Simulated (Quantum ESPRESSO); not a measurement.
# Magnetic state of LiAg3Ir2O6 from several starts

Does LiAg3Ir2O6 prefer parallel or opposed moments?

Calculated with Quantum ESPRESSO 7.5; LDA; plane waves with GBRV 1.5 LDA potentials, no spin-orbit coupling.

### Step 1. Starting point

It takes space group C2/m (No. 12, monoclinic). The conventional cell has a = 5.287 Å, b = 9.150 Å, c = 6.503 Å, α = 90.00°, β = 106.07°, γ = 90.00°. Li has 6 O at 2.04 to 2.16 Å nearest. Nearest to Ag lie 2 O at 2.09 Å. Ag has 2 O at 1.94 Å nearest. Nearest to Ir lie 6 O at 2.03 to 2.11 Å. O has 1 Ag at 1.94 Å and 2 Ir at 2.11 Å and 1 Li at 2.16 Å nearest. O has 2 Ir at 2.03 to 2.07 Å and 1 Li at 2.04 Å and 1 Ag at 2.09 Å nearest. Farther neighbours and most contacts between anions are not listed.

The cell comes from the Crystallography Open Database.

### Step 2. Start 1: ferro ++

The signs are those of the starting moments on the seeded atoms, the atoms that are given a moment.

pw.in

```
&CONTROL
  calculation = 'scf'
  prefix = 'pwscf'
  outdir = './tmp'
  pseudo_dir = './pseudo'
  disk_io = 'nowf'
/
&SYSTEM
  ibrav = 0
  celldm(1) = 8
  nat = 12
  ntyp = 4
  ecutwfc = 40
  ecutrho = 280
  nbnd = 81
  occupations = 'smearing'
  smearing = 'fd'
  degauss = 0.00367493
  nspin = 2
  starting_magnetization(1) = 0
  starting_magnetization(2) = 0
  starting_magnetization(3) = 0.0667
  starting_magnetization(4) = 0
/
&ELECTRONS
  conv_thr = 2.4d-08
  electron_maxstep = 150
  mixing_beta = 0.3
/
ATOMIC_SPECIES
Li      6.9400 li_lda_v1.4.uspp.F.UPF
Ag    107.8682 ag_lda_v1.4.uspp.F.UPF
Ir    192.2170 ir_lda_v1.2.uspp.F.UPF
O      15.9990 o_lda_v1.2.uspp.F.UPF
CELL_PARAMETERS alat
   0.6244009439412   -1.0806989383086    0.0000000000000
   0.6244009439412    1.0806989383086    0.0000000000000
  -0.4250844905124    0.0000000000000    1.4761234907103
ATOMIC_POSITIONS crystal
Li      0.0000000000    0.0000000000    0.0000000000
Ag      0.1680000000    0.8320000000    0.5000000000
Ag      0.8320000000    0.1680000000    0.5000000000
Ag      0.5000000000    0.5000000000    0.5000000000
Ir      0.6661000000    0.3339000000    0.0000000000
Ir      0.3339000000    0.6661000000    0.0000000000
O       0.4050000000    0.4050000000    0.1900000000
O       0.5950000000    0.5950000000    0.8100000000
O       0.0630000000    0.7270000000    0.1660000000
O       0.2730000000    0.9370000000    0.8340000000
O       0.9370000000    0.2730000000    0.8340000000
O       0.7270000000    0.0630000000    0.1660000000
K_POINTS automatic
4 4 4 0 0 0
```

Started as:

```console
OMP_NUM_THREADS=1 mpirun -n 4 pw.x -nk 4 -in pw.in > pw.out
```

The program printed:

```text
Program PWSCF v.7.5 starts

     Message from routine setup:
     using ibrav=0 with symmetry is DISCOURAGED, use correct ibrav instead

     K-points division:     npool     =       4
     Subspace diagonalization in iterative solution of the eigenvalue problem:

     G-vector sticks info
     --------------------
     sticks:   dense  smooth     PW     G-vecs:    dense   smooth      PW
     Sum        1921    1099    349                80675    34805    6159

     Using Slab Decomposition

     bravais-lattice index     =            0
     lattice parameter (alat)  =       8.0000  a.u.
     unit-cell volume          =    1019.9783 (a.u.)^3
     number of atoms/cell      =           12
     number of atomic types    =            4
     number of electrons       =       126.00
     number of Kohn-Sham states=           81
     kinetic-energy cutoff     =      40.0000  Ry
     charge density cutoff     =     280.0000  Ry
     scf convergence threshold =      2.4E-08
     mixing beta               =       0.3000
     number of iterations used =            8  plain     mixing
     Exchange-correlation= SLA  PZ   NOGX NOGC
                           (   1   1   0   0   0   0   0)

     celldm(1)=   8.000000  celldm(2)=   0.000000  celldm(3)=   0.000000
     celldm(4)=   0.000000  celldm(5)=   0.000000  celldm(6)=   0.000000

     crystal axes: (cart. coord. in units of alat)
               a(1) = (   0.624401  -1.080699   0.000000 )
               a(2) = (   0.624401   1.080699   0.000000 )
               a(3) = (  -0.425084   0.000000   1.476123 )

     reciprocal axes: (cart. coord. in units 2 pi/alat)
               b(1) = (  0.800768 -0.462664  0.230600 )
               b(2) = (  0.800768  0.462664  0.230600 )
               b(3) = ( -0.000000  0.000000  0.677450 )

     PseudoPot. # 1 for Li read from file:
     li_lda_v1.4.uspp.F.UPF
     Pseudo is Ultrasoft, Zval =  3.0
     Generated by new atomic code, or converted to UPF format
     Using radial grid of  751 points,  5 beta functions with:
                l(1) =   0
                l(2) =   0
                l(3) =   0
                l(4) =   1
                l(5) =   1
     Q(r) pseudized with 10 coefficients,  rinner =    1.150   1.150   1.150

     PseudoPot. # 2 for Ag read from file:
     ag_lda_v1.4.uspp.F.UPF
     Pseudo is Ultrasoft + core correction, Zval = 19.0
     Generated by new atomic code, or converted to UPF format
     Using radial grid of  887 points,  6 beta functions with:
                l(1) =   0
                l(2) =   0
                l(3) =   1
                l(4) =   1
                l(5) =   2
                l(6) =   2
     Q(r) pseudized with  6 coefficients,  rinner =    1.300   1.300   1.300
                                                       1.300   1.300

     PseudoPot. # 3 for Ir read from file:
     ir_lda_v1.2.uspp.F.UPF
     Pseudo is Ultrasoft + core correction, Zval = 15.0
     Generated by new atomic code, or converted to UPF format
     Using radial grid of  983 points,  7 beta functions with:
                l(1) =   0
                l(2) =   0
                l(3) =   1
                l(4) =   1
                l(5) =   1
                l(6) =   2
                l(7) =   2
     Q(r) pseudized with  8 coefficients,  rinner =    1.400   1.400   1.400
                                                       1.400   1.400

     PseudoPot. # 4 for O  read from file:
     o_lda_v1.2.uspp.F.UPF
     Pseudo is Ultrasoft + core correction, Zval =  6.0
     Generated by new atomic code, or converted to UPF format
     Using radial grid of  737 points,  5 beta functions with:
                l(1) =   0
                l(2) =   0
                l(3) =   1
                l(4) =   1
                l(5) =   2
     Q(r) pseudized with  8 coefficients,  rinner =    0.900   0.900   0.900
                                                       0.900   0.900

     atomic species   valence    mass     pseudopotential
     Li                3.00     6.94000     Li( 1.00)
     Ag               19.00   107.86820     Ag( 1.00)
     Ir               15.00   192.21700     Ir( 1.00)
     O                 6.00    15.99900     O ( 1.00)

     Starting magnetic structure
     atomic species   magnetization
     Li              0.000
     Ag              0.000
     Ir              0.067
     O               0.000

      4 Sym. Ops., with inversion, found

   Cartesian axes

     site n.     atom                  positions (alat units)
         1        Li     tau(   1) = (   0.0000000   0.0000000   0.0000000  )
         2        Ag     tau(   2) = (   0.4118587   0.7175841   0.7380617  )
         3        Ag     tau(   3) = (   0.4118587  -0.7175841   0.7380617  )
         4        Ag     tau(   4) = (   0.4118587   0.0000000   0.7380617  )
         5        Ir     tau(   5) = (   0.6244009  -0.3590082   0.0000000  )
         6        Ir     tau(   6) = (   0.6244009   0.3590082   0.0000000  )
         7        O      tau(   7) = (   0.4249987   0.0000000   0.2804635  )
         8        O      tau(   8) = (   0.3987187  -0.0000000   1.1956600  )
         9        O      tau(   9) = (   0.4227127   0.7175841   0.2450365  )
        10        O      tau(  10) = (   0.4010047   0.7175841   1.2310870  )
        11        O      tau(  11) = (   0.4010047  -0.7175841   1.2310870  )
        12        O      tau(  12) = (   0.4227127  -0.7175841   0.2450365  )

     number of k points=    24  Fermi-Dirac smearing, width (Ry)=  0.0037
                       cart. coord. in units 2pi/alat
        k(    1) = (   0.0000000   0.0000000   0.0000000), wk =   0.0156250
        k(    2) = (   0.0000000   0.0000000   0.1693625), wk =   0.0312500
        k(    3) = (   0.0000000   0.0000000  -0.3387250), wk =   0.0156250
        k(    4) = (   0.2001919   0.1156659   0.0576500), wk =   0.0625000
        k(    5) = (   0.2001919   0.1156659   0.2270125), wk =   0.0625000
        [... 19 further k-points ...]

     Dense  grid:    80675 G-vectors     FFT dimensions: (  54,  54,  72)

     Smooth grid:    34805 G-vectors     FFT dimensions: (  45,  45,  50)

     Check: negative core charge=   -0.000002
     Generating pointlists ...
     new r_m :   0.1989 (alat units)  1.5915 (a.u.) for type    1
     new r_m :   0.1888 (alat units)  1.5107 (a.u.) for type    2
     new r_m :   0.1975 (alat units)  1.5802 (a.u.) for type    3
     new r_m :   0.1888 (alat units)  1.5107 (a.u.) for type    4

     Initial potential from superposition of free atoms

     starting charge     123.0491, renormalised to     126.0000

     negative rho (up, down):  3.868E-01 3.383E-01
     Starting wfcs are   92 randomized atomic wfcs

     Self-consistent Calculation

     iteration #  1     ecut=    40.00 Ry     beta= 0.30
     Davidson diagonalization with overlap
     ethr =  1.00E-02,  avg # of iterations =  2.6

     negative rho (up, down):  3.549E-01 3.125E-01

     total energy              =   -1456.03815103 Ry
     estimated scf accuracy    <      11.56688665 Ry

     total magnetization       =     0.97 Bohr mag/cell
     absolute magnetization    =     1.11 Bohr mag/cell

     iteration #  2     ecut=    40.00 Ry     beta= 0.30
     Davidson diagonalization with overlap
     ethr =  9.18E-03,  avg # of iterations =  2.0

     negative rho (up, down):  3.463E-01 3.052E-01

     total energy              =   -1458.42573821 Ry
     estimated scf accuracy    <       1.01390527 Ry

     total magnetization       =     1.38 Bohr mag/cell
     absolute magnetization    =     1.48 Bohr mag/cell

     iteration #  3     ecut=    40.00 Ry     beta= 0.30
     Davidson diagonalization with overlap
     ethr =  8.05E-04,  avg # of iterations =  3.2

     negative rho (up, down):  3.433E-01 3.055E-01

     total energy              =   -1458.55265539 Ry
     estimated scf accuracy    <       0.20833665 Ry

     total magnetization       =     1.01 Bohr mag/cell
     absolute magnetization    =     1.09 Bohr mag/cell

     [... further iterations left out ...]

     iteration # 14     ecut=    40.00 Ry     beta= 0.30
     Davidson diagonalization with overlap
     ethr =  1.56E-09,  avg # of iterations =  2.9

     negative rho (up, down):  3.270E-01 3.022E-01

     total energy              =   -1458.57830925 Ry
     estimated scf accuracy    <       0.00000087 Ry

     total magnetization       =     1.07 Bohr mag/cell
     absolute magnetization    =     1.14 Bohr mag/cell

     iteration # 15     ecut=    40.00 Ry     beta= 0.30
     Davidson diagonalization with overlap
     ethr =  6.90E-10,  avg # of iterations =  2.3

     negative rho (up, down):  3.268E-01 3.025E-01

     total energy              =   -1458.57831286 Ry
     estimated scf accuracy    <       0.00000032 Ry

     total magnetization       =     1.04 Bohr mag/cell
     absolute magnetization    =     1.10 Bohr mag/cell

     iteration # 16     ecut=    40.00 Ry     beta= 0.30
     Davidson diagonalization with overlap
     ethr =  2.53E-10,  avg # of iterations =  2.7

     negative rho (up, down):  3.266E-01 3.026E-01

     total energy              =   -1458.57831430 Ry
     estimated scf accuracy    <       0.00000010 Ry

     total magnetization       =     1.02 Bohr mag/cell
     absolute magnetization    =     1.08 Bohr mag/cell

     iteration # 17     ecut=    40.00 Ry     beta= 0.30
     Davidson diagonalization with overlap
     ethr =  7.98E-11,  avg # of iterations =  2.8

     negative rho (up, down):  3.266E-01 3.026E-01

     Magnetic moment per site  (integrated on atomic sphere of radius R)
     atom   1 (R=0.199)  charge=  2.1737  magn=  0.0035
     atom   2 (R=0.189)  charge= 14.7285  magn=  0.0081
     atom   3 (R=0.189)  charge= 14.7285  magn=  0.0081
     atom   4 (R=0.189)  charge= 14.7050  magn=  0.0193
     atom   5 (R=0.198)  charge=  9.8988  magn=  0.2479
     atom   6 (R=0.198)  charge=  9.8988  magn=  0.2479
     atom   7 (R=0.189)  charge=  5.2716  magn=  0.0474
     atom   8 (R=0.189)  charge=  5.2716  magn=  0.0474
     atom   9 (R=0.189)  charge=  5.2671  magn=  0.0352
     atom  10 (R=0.189)  charge=  5.2671  magn=  0.0352
     atom  11 (R=0.189)  charge=  5.2671  magn=  0.0352
     atom  12 (R=0.189)  charge=  5.2671  magn=  0.0352

     End of self-consistent calculation

     [... lines left out ...]
     the Fermi energy is    11.5022 ev

!    total energy              =   -1458.57831493 Ry
     estimated scf accuracy    <          9.8E-09 Ry
     smearing contrib. (-TS)   =      -0.00549462 Ry
     internal energy E=F+TS    =   -1458.57282032 Ry

     The total energy is F=E-TS. E is the sum of the following terms:
     one-electron contribution =    -608.47336367 Ry
     hartree contribution      =     366.89454569 Ry
     xc contribution           =    -231.86571434 Ry
     ewald contribution        =    -985.12828800 Ry

     total magnetization       =     1.01 Bohr mag/cell
     absolute magnetization    =     1.07 Bohr mag/cell

     convergence has been achieved in  17 iterations

=------------------------------------------------------------------------------=
   JOB DONE.
=------------------------------------------------------------------------------=
```

Run time: 2.7 min. Hardware: 4 MPI ranks of Arm Neoverse V2, shared host; peak memory 1.1 GiB; 11 min of CPU time.

Spin moment in the atom's sphere by atom:

| atom | spin moment in the atom's sphere (μB) |
| --- | --- |
| Li1 | 0.004 |
| Ag2 | 0.008 |
| Ag3 | 0.008 |
| Ag4 | 0.019 |
| Ir5 | 0.248 |
| Ir6 | 0.248 |
| O7 | 0.047 |
| O8 | 0.047 |
| O9 | 0.035 |
| O10 | 0.035 |
| O11 | 0.035 |
| O12 | 0.035 |

Numbers from this step:

```
smearing term TS       : 0.07476 eV
magnetization          : 1.007 μB
absolute magnetization : 1.071 μB
final state            : ferromagnetic
```

Spin density in the bc plane of the conventional cell at fractional x = 0.000, with atoms of Li and Ag and Ir within 0.2 Å of it.

Ten even steps from '_' (-0.22 e/Å³) to '@' (0.16 e/Å³), each cell a mean:
```
++++++++++++##%%++**%%##++++**####++##%%**++++++++++
++++++++++++++**%%%%****++++++****@@##**++++++++++++
++++++****++++******++++++**++++******++++++**++++++
++++++++++++++++++++++++******++++++++++++++++++++++
++++++++++++++++++++++++******++++++++++++++++++++++
++++++++++++++++++++++++++++++++++++++++++++++++++++
++++++++++++++++++++++++++++++++++++++++++++++++++++
++++++++++++++++++++++++****++++++++++++++++++++++++
++++++++++++++++++++++++++**++++++++++++++++++++++++
++++++++++++++++++++++++****++++++++++++++**++++++++
++++++++++++++++++++++++****++++++++++++++++++++++++
++++++++++++++++++++++++++++++++++++++++++++++++++++
++++++++++++++++++++++++++**++++++++++++++++++++++++
++++++++++++++++++++++++******++++++++++++++++++++++
++++++**++++++++****++++******++++**++++++++**++++++
++++++**++++++**####**++++++++++**##**++++++**++++++
++++++++++++****%%%%****++++****##@@##****++++++++++
++++++++++**##@@..--@@##**++**@@##__##@@**++++++++++
```
Columns run along b (9.2 Å), rows up along c (6.5 Å), edges of the conventional cell, whose origin can differ from the input's. Atoms in or near the plane, at fractional coordinates: Li at (0.00, 0.00), Ag at (0.83, 0.50), Ag at (0.17, 0.50), Ag at (0.50, 0.50), Ir at (0.33, 0.00), Ir at (0.67, 0.00).

Valence density in the bc plane of the conventional cell at fractional x = 0.000, with atoms of Li and Ag and Ir within 0.2 Å of it. It is the smooth field of the valence electrons, not physical close to the nuclei.

Values in e/Å³, 10 rows by 16 columns, each cell a mean:
```
 2  0  0  1  3  3  3  1  0  2  4  4  1  0  0  1
 0  0  2  1  1  1  1  1  2  1  1  1  1  2  1  0
 0  0  1  1  0  0  0  1  2  0  0  0  1  1  0  0
 0  0  1  1  0  0  0  1  2  0  0  0  1  2  1  0
 0  3 11  9  1  0  1  9 11  3  0  0  6 11  5  0
 0  2  9  7  1  0  1  7  9  2  0  0  5 10  4  0
 0  0  1  1  0  0  0  1  1  0  0  0  0  1  0  0
 0  0  1  1  0  0  0  1  2  1  0  0  1  1  1  0
 0  0  1  1  1  2  1  1  1  1  1  1  1  1  1  0
 5  0  0  1  4  1  4  1  0  2  2  4  1  0  0  2
```
Columns run along b (9.2 Å), rows up along c (6.5 Å), edges of the conventional cell, whose origin can differ from the input's. Atoms in or near the plane, at fractional coordinates: Li at (0.00, 0.00), Ag at (0.83, 0.50), Ag at (0.17, 0.50), Ag at (0.50, 0.50), Ir at (0.33, 0.00), Ir at (0.67, 0.00).

[end of part 1 of 2]

[Logs and program files are shortened in this print: banners, set-up blocks, solver, clock and traceback lines can be left out without a mark of their own.]

[Logs are printed without paths, hosts, clocks, repeated set-up lines and the standing remarks that a program may print on its own settings, such as how far it seeks lower states.]

[Hosts, paths, dates, database ids (printed as entryN), source tags and the programs' standing remarks are cut or masked in the printed files.]

[Where a cell is said to come from a database of computed structures, the database is the Materials Project.]
